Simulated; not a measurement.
Computed results, one entry a study.

### HfTe2 (P-3m1): coupling and resistivity against added charge

Symmetry: P-3m1, No. 164, trigonal system. Conventional cell: a = 3.880 Å, b = 3.880 Å, c = 6.587 Å, α = 90.00°, β = 90.00°, γ = 120.00°. Nearest to Hf lie 6 Te at 2.86 Å. Nearest to Te lie 3 Hf at 2.86 Å. Farther neighbours and most contacts between anions are not listed.

```
method                                          : DFT PBEsol, scalar-relativistic, plane waves, PAW; PAW set soft_1
program                                         : unnamed code
settings of one run                             : cutoff 420 eV, 6×6×3 k-mesh, Methfessel-Paxton occupations, smearing width 0.2 eV, 12×12×8 scattering mesh, 3×3×1 q-mesh, PAW set soft 1
cost                                            : 11 runs, 11 min in all on 4 threads of Arm Neoverse V2, shared host (the runs of this entry)
notes                                           : The program’s warnings: eigensolver not converged. The q mesh has one point along an axis, so branches along it are rough. The crystal may be a metal at this level alone. The resistivity is not converged: the component that moves most changes by 82 % between the two finest meshes at 300 K. No spin–orbit coupling, which matters for Hf. The cell is held at the neutral lattice, and the background stands in for dopants, which would also scatter. This may be a metal at this level alone: the functional, the spin order or a missing U can close a gap that the real material has. [rest of the remark cut]
run                                             : PBEsol, q 3×3×1, k 6×6×3, scattering 12×12×8
coupling constant λ                             : 0.313
log mean phonon energy ħω_log                   : 11.9 meV
states at the Fermi level                       : 0.535 states/eV/spin/cell
resistivity at 300 K                            : 56.6, 56.6, 89.7 μΩ cm (xx, yy, zz)
Drude plasma energy                             : 2.79, 2.79, 1.9 eV (xx, yy, zz)
resistivity times mean free path                : 37.3, 37.3, 66.4 × 10⁻¹⁶ Ω m² (xx, yy, zz)
Hall coefficient at 300 K                       : 75, 75, 68 (field along x, y, z) × 10⁻¹¹ m³/C
change between its two finest scattering meshes : λ 19 %, resistivity at 300 K 82 %
time of that run                                : 91 s
-0.6 electrons a cell: N(E_F), λ, ρ(300 K)      : 0.790 states/eV a spin, 0.363, 29.9 μΩ cm
-0.3 electrons a cell: N(E_F), λ, ρ(300 K)      : 0.341 states/eV a spin, 0.192, 23.3 μΩ cm
-0.15 electrons a cell: N(E_F), λ, ρ(300 K)     : 0.298 states/eV a spin, 0.196, 34.4 μΩ cm
+0 electrons a cell: N(E_F), λ, ρ(300 K)        : 0.535 states/eV a spin, 0.313, 67.6 μΩ cm
+0.15 electrons a cell: N(E_F), λ, ρ(300 K)     : 0.483 states/eV a spin, 0.290, 95.5 μΩ cm
+0.3 electrons a cell: N(E_F), λ, ρ(300 K)      : 0.532 states/eV a spin, 0.361, 98.1 μΩ cm
+0.6 electrons a cell: N(E_F), λ, ρ(300 K)      : 0.630 states/eV a spin, 0.438, 93.2 μΩ cm
```

Over the 7 runs that ended, ρ(300 K) of HfTe2 (P-3m1) spans 23.3 to 98.1 μΩ cm and λ 0.192 to 0.438; the run with 0.3 holes added a cell on a uniform background lies farthest from the median resistivity of 67.6 (-66 %). λ rises and falls with the density of states across the fillings, though the phonons change too.

[Logs are printed without paths, hosts, clocks, repeated set-up lines and the standing remarks that a program may print on its own settings, such as how far it seeks lower states.]

[Hosts, paths, dates, database ids (printed as entryN), source tags and the programs' standing remarks are cut or masked in the printed files.]
